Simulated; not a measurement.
# The (111) face of bcc Ba (12-atom slab): surface electronic structure, part 2 of 3

How far below the vacuum do the levels of the (111) face of bcc Ba (12-atom slab) lie, and where along the normal do they sit?

DFT, PBEsol, plane-wave PAW, default files, scalar-relativistic.

So far, work function, upper face (eV): step 3 (relaxation) 2.40.

### 4. Bands by layer (continued)

A(k,E), total over k along the path and E. Zero: Fermi level.

Ten even steps from '_' (0.0 eV⁻¹) to '@' (21.0 eV⁻¹), each cell a mean:
```
++++++++++++++++**++--::::::--==++++====----::::::--==++++++
--------====++++++++++++++++++++++**++++++==========--------
++++++++++++++++====================++++++++++++++++++++++++
@@@@@@@@%%##****++++============++****####%%####%%%%@@@@@@@@
@@@@@@%%%%%%%%%%%%@@@@@@@@@@@@@@%%%%####%%%%@@@@@@@@@@@@@@@@
------========++++**##########****++++++++++++++++++==------
==========++******++++========++******++==--::::::--------==
========----::........................::--============++====
::::::........______________________........::------::::::::
______..........__________________..........________________
______________........................______________________
____________________________________________________________
____________________________________________________________
____________________________________________________________
____________________________________________________________
____________________________________________________________
____________________________________________________________
____________________________________________________________
____________________________________________________________
____________________________________________________________
____________________________________________________________
____________________________________________________________
```
Columns: k along the path (Å⁻¹) from 0 to 1.40; rows upwards: E (eV) from -7.7 to 2.76.

A(k,E), top over k along the path and E. Zero: Fermi level.

Ten even steps from '_' (0.00 eV⁻¹) to '@' (4.29 eV⁻¹), each cell a mean:
```
++++++==============--::::::--======------::::::::--====++++
------====++****####%%%%%%%%%%%%######******++++++====------
@@%%%%%%######**++====--------==++++****##############%%%%@@
##%%%%%%%%%%##****++++======++++++**####%%%%%%%%%%@@@@%%%%##
@@@@%%%%####%%%%%%%%@@@@@@@@@@@@%%##########%%%%%%%%%%%%@@@@
======++++++++++**********************++++++++++++++++======
====----============----------==========--------------------
======--::::..........................::::----------========
................____________________..........::::::........
__________................................__________________
________________..................__________________________
____________________________________________________________
____________________________________________________________
____________________________________________________________
____________________________________________________________
____________________________________________________________
____________________________________________________________
____________________________________________________________
____________________________________________________________
____________________________________________________________
____________________________________________________________
____________________________________________________________
```
Columns: k along the path (Å⁻¹) from 0 to 1.40; rows upwards: E (eV) from -7.7 to 2.76.

A(k,E), middle over k along the path and E. Zero: Fermi level.

Values in eV⁻¹, 12 rows by 16 columns, each cell a mean:
```
2.29 2.09 2.20 2.39 2.21 1.32 0.88 1.00 1.58 2.08 1.87 1.63 1.43 1.48 1.97 2.29
2.23 2.19 2.29 2.06 1.79 1.62 1.52 1.55 1.70 1.97 2.40 2.28 2.02 2.00 2.04 2.23
4.32 4.28 3.85 3.73 3.86 4.19 4.61 4.43 4.01 3.77 3.62 3.99 4.38 4.47 4.48 4.33
1.81 1.80 2.20 2.54 2.54 2.38 2.08 2.21 2.49 2.54 2.36 1.79 1.53 1.56 1.66 1.82
1.57 1.55 1.10 0.71 0.54 0.40 0.38 0.38 0.44 0.62 0.86 1.45 1.86 1.88 1.75 1.56
0.10 0.21 0.45 0.51 0.51 0.46 0.44 0.44 0.49 0.52 0.49 0.37 0.13 0.11 0.10 0.09
0.03 0.03 0.04 0.05 0.15 0.32 0.37 0.36 0.26 0.09 0.04 0.03 0.03 0.03 0.03 0.03
0.02 0.02 0.02 0.02 0.02 0.02 0.02 0.02 0.02 0.02 0.02 0.02 0.02 0.02 0.02 0.02
0.01 0.01 0.01 0.01 0.01 0.01 0.01 0.01 0.01 0.01 0.01 0.01 0.01 0.01 0.01 0.01
0.01 0.01 0.01 0.01 0.01 0.01 0.01 0.01 0.01 0.01 0.01 0.01 0.01 0.01 0.01 0.01
0.01 0.01 0.01 0.01 0.01 0.01 0.01 0.01 0.01 0.01 0.01 0.01 0.01 0.01 0.01 0.01
0.00 0.00 0.00 0.00 0.00 0.00 0.00 0.00 0.00 0.00 0.00 0.00 0.00 0.00 0.00 0.00
```
Columns: k along the path (Å⁻¹) from 0 to 1.40; rows upwards: E (eV) from -7.7 to 2.76.

Peaks of A(k,E) at the labelled points: for each region the eleven nearest the zero at most, each over 6 % of that point's highest, and the highest may be left out; weight and spread sum the levels within three half widths or 0.3 eV, so near peaks share levels. Peaks of the spectral function, the first 40 of 98 rows:

```csv
point,weight on,E (eV),A (1/eV),weight near the peak,rms spread of levels (eV)
K,total,-1.14,13.37,6,0.143
K,total,-0.86,14.13,6,0.143
K,total,-0.52,17.43,6,0.058
K,total,-0.46,17.44,6,0.058
K,total,0.16,10.32,3,0.131
K,total,0.66,20.86,16,0.176
K,total,0.92,35.01,18,0.157
K,total,1.62,20.33,6,0.047
K,total,2.12,10.62,4,0.126
K,total,2.46,16.57,8,0.128
K,total,2.66,14.52,7,0.109
K,top,-1.14,1.317,0.851,0.132
K,top,-0.86,2.683,0.851,0.132
K,top,-0.46,3.44,1.135,0.055
K,top,0.16,3.25,1.058,0.132
K,top,0.46,4.054,1.341,0.092
K,top,0.68,3.238,3.232,0.194
K,top,0.9,7.041,2.929,0.134
K,top,1.62,7.123,2.209,0.048
K,top,2.12,2.24,0.782,0.134
K,top,2.48,3.124,1.409,0.117
K,top,2.66,2.535,1.32,0.107
K,middle,-1.14,4.565,1.304,0.105
K,middle,-0.86,1.548,1.304,0.105
K,middle,-0.54,5.21,1.653,0.057
K,middle,0.66,7.113,3.852,0.159
K,middle,0.94,7.514,4.914,0.19
K,middle,1.14,7.387,3.385,0.111
K,middle,1.6,1.546,0.316,0.039
K,middle,2.12,2.26,0.886,0.106
K,middle,2.34,2.744,1.464,0.147
K,middle,2.46,3.268,1.853,0.144
K,middle,2.66,3.646,1.434,0.103
Γ,total,-1.74,4.355,1,0
Γ,total,-1.02,4.67,1,0
Γ,total,-0.46,11.03,5,0.097
Γ,total,-0.26,12.56,5,0.097
Γ,total,0.1,17.03,8,0.113
Γ,total,0.48,26.33,15,0.134
Γ,total,0.6,29.95,15,0.16
```

The DOS has structure finer than the step of the table below, so its rows give means over 1 eV, whole bins alone (the curve runs from -30.0 to 2.52 eV). Peaks (eV: height): total -28.8: 50.6, -14.8: 40.2, -13.9: 107, 0.9: 45.6; Ba 5d* 0.9: 44.2; Ba 6s -0.5: 13.8; Ba 6p -1.0: 0.277; Ba 5p -14.8: 40.0, -13.9: 107.

* holds the states left over by the projection beside any projected weight of its own. DOS against E, zero at the Fermi level; means over each step; values in states/eV/cell:

```csv
E (eV),total,Ba 5d*,Ba 6s,Ba 6p,Ba 5p,Ba 5s
-29,19.8,0,0.258,0,0.00133,19.5
-28,0.531,0,0.00697,0,0,0.524
-27,0,0,0,0,0,0
-26,0,0,0,0,0,0
-25,0,0,0,0,0,0
-24,0,0,0,0,0,0
-23,0,0,0,0,0,0
-22,0,0,0,0,0,0
-21,0,0,0,0,0,0
-20,0,0,0,0,0,0
-19,0,0,0,0,0,0
-18,0,0,0,0,0,0
-17,0,0,0,0,0,0
-16,0,0,0,0,0,0
-15,12.2,0,0.0538,0,12.2,0
-14,59.4,0,0.387,0,59.0,0
-13,0.314,0,6.5e-4,0,0.314,0
-12,0,0,0,0,0,0
-11,0,0,0,0,0,0
-10,0,0,0,0,0,0
-9,0,0,0,0,0,0
-8,0,0,0,0,0,0
-7,0,0,0,0,0,0
-6,0,0,0,0,0,0
-5,0,0,0,0,0,0
-4,0,0,0,0,0,0
-3,0.186,6.9e-4,0.184,0.00169,0,0
-2,2.91,0.0460,2.79,0.0743,0,0
-1,10.7,1.79,8.72,0.219,0,0
0,22.2,16.3,5.90,0.0858,0,0
1,35.2,34.0,1.20,0.0339,0,0
2,21.2,20.4,0.766,0.0106,0,0
```

Simulated valence spectra by photon energy, shown to 13 eV, since a deeper line would dwarf them at some energies; the 100 % can be that line's tail at the edge; this run's widths, added to any smearing of the DOS itself: Gaussian 0.2 eV, Lorentzian 0.2 eV. Intensity against binding energy, zero at the Fermi level; values in % of the maximum within 13 eV:

```csv
binding energy (eV),21.2 eV,40.8 eV,1486.7 eV,9251.7 eV
-1,1.67,1.83,2.11,2.30
0,61.4,60.6,57.1,41.7
1,18.9,22.7,38.1,68.6
2,1.83,3.44,9.74,22.6
3,0.440,0.806,1.56,2.76
4,0.216,0.561,1.03,1.57
5,0.131,0.536,1.03,1.53
6,0.0878,0.590,1.17,1.72
7,0.0631,0.711,1.44,2.10
8,0.0475,0.919,1.89,2.74
9,0.0371,1.28,2.64,3.82
10,0.0298,1.94,4.04,5.82
11,0.0244,3.36,7.08,10.1
12,-,7.39,15.8,22.6
```

Maxima picked by a test of local sharpness, so broad peaks and shoulders can be missing; peaks within 0.45 eV of a curve's cut are left out. Valence peaks, by row:

```csv
photon energy (eV),binding energy (eV),height (% of the maximum within 13 eV),main shell,its share (%)
21.2,0.25,100,Ba 5d*,98.95
40.8,28.85,26.38,Ba 5s,98.38
40.8,14.8,573.1,Ba 5p,99.98
40.8,14,920.1,Ba 5p,99.97
40.8,0.25,100,Ba 5d*,94.16
1487,28.8,969.7,Ba 5s,99.84
1487,14.8,733.7,Ba 5p,99.93
1487,13.95,2146,Ba 5p,99.93
1487,0.3,100,Ba 5d*,73
9252,28.8,2622,Ba 5s,99.86
9252,14.8,1009,Ba 5p,99.87
9252,13.95,3059,Ba 5p,99.87
9252,0.45,100,Ba 6s,82.77
```

From the Fermi level. Planar mean, electrostatic potential against z:

```csv
z (Å),"planar mean, electrostatic potential (eV)"
0,2.40
1,2.40
2,2.40
3,2.39
4,2.35
5,2.15
6,1.12
7,-2.32
8,-2.63
9,-4.08
10,-3.19
11,-2.58
12,-2.82
13,-2.85
14,-2.82
15,-2.84
16,-2.81
17,-2.87
18,-2.80
19,-2.55
20,-3.35
21,-3.92
22,-2.61
23,-2.14
24,1.29
25,2.18
26,2.36
27,2.39
28,2.40
29,2.40
```

Sums over each group's atoms; left-over states aren't shared out by site. Site centres, by row:

```csv
group,element,shell,occupied states,centre of occupied part (eV),centre up to the window's top (eV)
layer 1,Ba,5s,1.985,-29.68,-29.68
layer 1,Ba,6s,1.471,-1.258,-0.7669
layer 1,Ba,5p,5.978,-14.8,-14.8
layer 1,Ba,6p,0.0152,-1.012,-0.5511
layer 2,Ba,5s,1.973,-28.99,-28.99
layer 2,Ba,6s,1.343,-1.919,-1.345
layer 2,Ba,5p,5.959,-14.16,-14.16
layer 2,Ba,6p,0.03056,-0.9407,-0.6386
layer 3,Ba,5s,1.975,-28.81,-28.81
layer 3,Ba,6s,1.426,-1.75,-1.365
layer 3,Ba,5p,5.96,-13.97,-13.97
layer 3,Ba,6p,0.03201,-1.05,-0.8022
middle,Ba,5s,3.948,-28.84,-28.84
middle,Ba,6s,2.868,-1.8,-1.465
middle,Ba,5p,11.91,-14,-14
middle,Ba,6p,0.06647,-1.038,-0.7721
other layers,Ba,5s,13.82,-28.91,-28.91
other layers,Ba,6s,10.05,-1.749,-1.339
other layers,Ba,5p,41.72,-14.07,-14.07
other layers,Ba,6p,0.2192,-1.034,-0.7507
```

Table of broadened DOS, unweighted empty DOS by E, zero at the Fermi level; read off at these points:

```csv
E (eV),"broadened DOS, unweighted empty DOS (states/eV/cell)"
-0.93,2.2e-4
-0.82,0.00149
-0.62,0.0394
-0.53,0.152
-0.33,1.31
-0.23,2.96
-0.12,5.70
-0.03,9.52
0.07,14.1
0.17,18.9
0.28,23.6
0.47,32.2
0.57,35.8
0.78,40.3
0.88,40.4
0.97,38.8
1.18,32.1
1.27,28.5
1.38,25.6
1.57,22.6
1.68,22.0
1.88,21.1
1.98,20.7
```

The spectra weight each projected shell by its atomic cross section (Dirac–Hartree–Slater) and angular factor, for linear light with the analyser at 30° from the polarisation. Broadening, on top of any smearing of the DOS itself: a Gaussian of 0.2 eV and a Lorentzian of 0.2 eV plus 0 times the binding energy (full widths), Fermi edge at 300 K. Each atom is damped by exp[−depth/(λ cos θ)], θ = 0° from the normal, λ from the universal curve. Curves are cut 10 eV under the photon energy, above any shell that the free atom's threshold puts out of reach, or at the lower edge of the window: 11.2 eV at 21.2 eV, 30 eV at 40.8 eV, 30 eV at 1486.7 eV and 30 eV at 9251.7 eV. A star in tables and legends marks shells that hold the states left over by the projection (6.1 % of the filled ones), a stand-in for orbitals that the files don't project on. Dipole terms alone, which is rough above 3 keV; no background, satellites or final-state effects.

Share of each shell in the spectrum's area (%), by photon energy:

```csv
shell,21.2 eV,40.8 eV,1486.7 eV,9251.7 eV
Ba 5s,0.0,2.0,25.4,39.3
Ba 6s,2.3,1.0,1.7,2.7
Ba 5p,0.0,90.1,70.7,57.6
Ba 5d*,97.5,6.9,2.2,0.3
```

Regions along c: top from 20.6 to 26.7 Å, middle from 12.8 to 17.1 Å.

States with weight above 0.08 nearest the zero at K of the zone, within the window kept, -2.6 to 2.8 eV (levels that the program groups as degenerate share a row):

```csv
E (eV),"weight, total","weight, top","weight, middle"
-0.55,2.00,0.28,0.86
-0.53,1.00,0.26,0.24
-0.43,2.00,0.47,0.23
-0.42,1.00,0.12,0.33
0.16,2.00,0.69,0.06
0.43,1.00,0.37,0.10
0.47,1.00,0.40,0.04
0.55,2.00,0.21,0.60
0.66,2.00,0.26,0.97
0.68,1.00,0.09,0.37
```

States with weight above 0.08 nearest the zero at Γ of the zone, within the window kept, -2.6 to 2.8 eV (levels that the program groups as degenerate share a row):

```csv
E (eV),"weight, total","weight, top","weight, middle"
-0.47,2.00,0.15,0.73
-0.34,1.00,0.23,0.18
-0.25,2.00,0.38,0.12
0.10,2.00,0.43,0.59
0.10,1.00,0.23,0.10
0.25,1.00,0.09,0.34
0.25,1.00,0.11,0.48
0.34,2.00,0.36,0.16
0.39,1.00,0.17,0.17
0.44,2.00,0.37,0.41
```

The largest force component on a free atom is 0.007 eV/Å, so the atoms are at rest for these settings too. At the Fermi level the DOS is 17.48 states/eV a cell.

Run time: 1.9 min on 4 threads of Arm Neoverse V2, shared host (SCF, states at listed k-points and DOS, PBEsol, Ba, 12 atoms, k-mesh 6×6×1, cutoff 420 eV).

[end of part 2 of 3]

[Logs are printed without paths, hosts, clocks, repeated set-up lines and the standing remarks that a program may print on its own settings, such as how far it seeks lower states.]

[Hosts, paths, dates, database ids (printed as entryN), source tags and the programs' standing remarks are cut or masked in the printed files.]

[Maps of the electrostatic potential energy from the program leave out the sawtooth potential of an applied field or a dipole correction, so their vacuum need not be flat; work functions include it.]
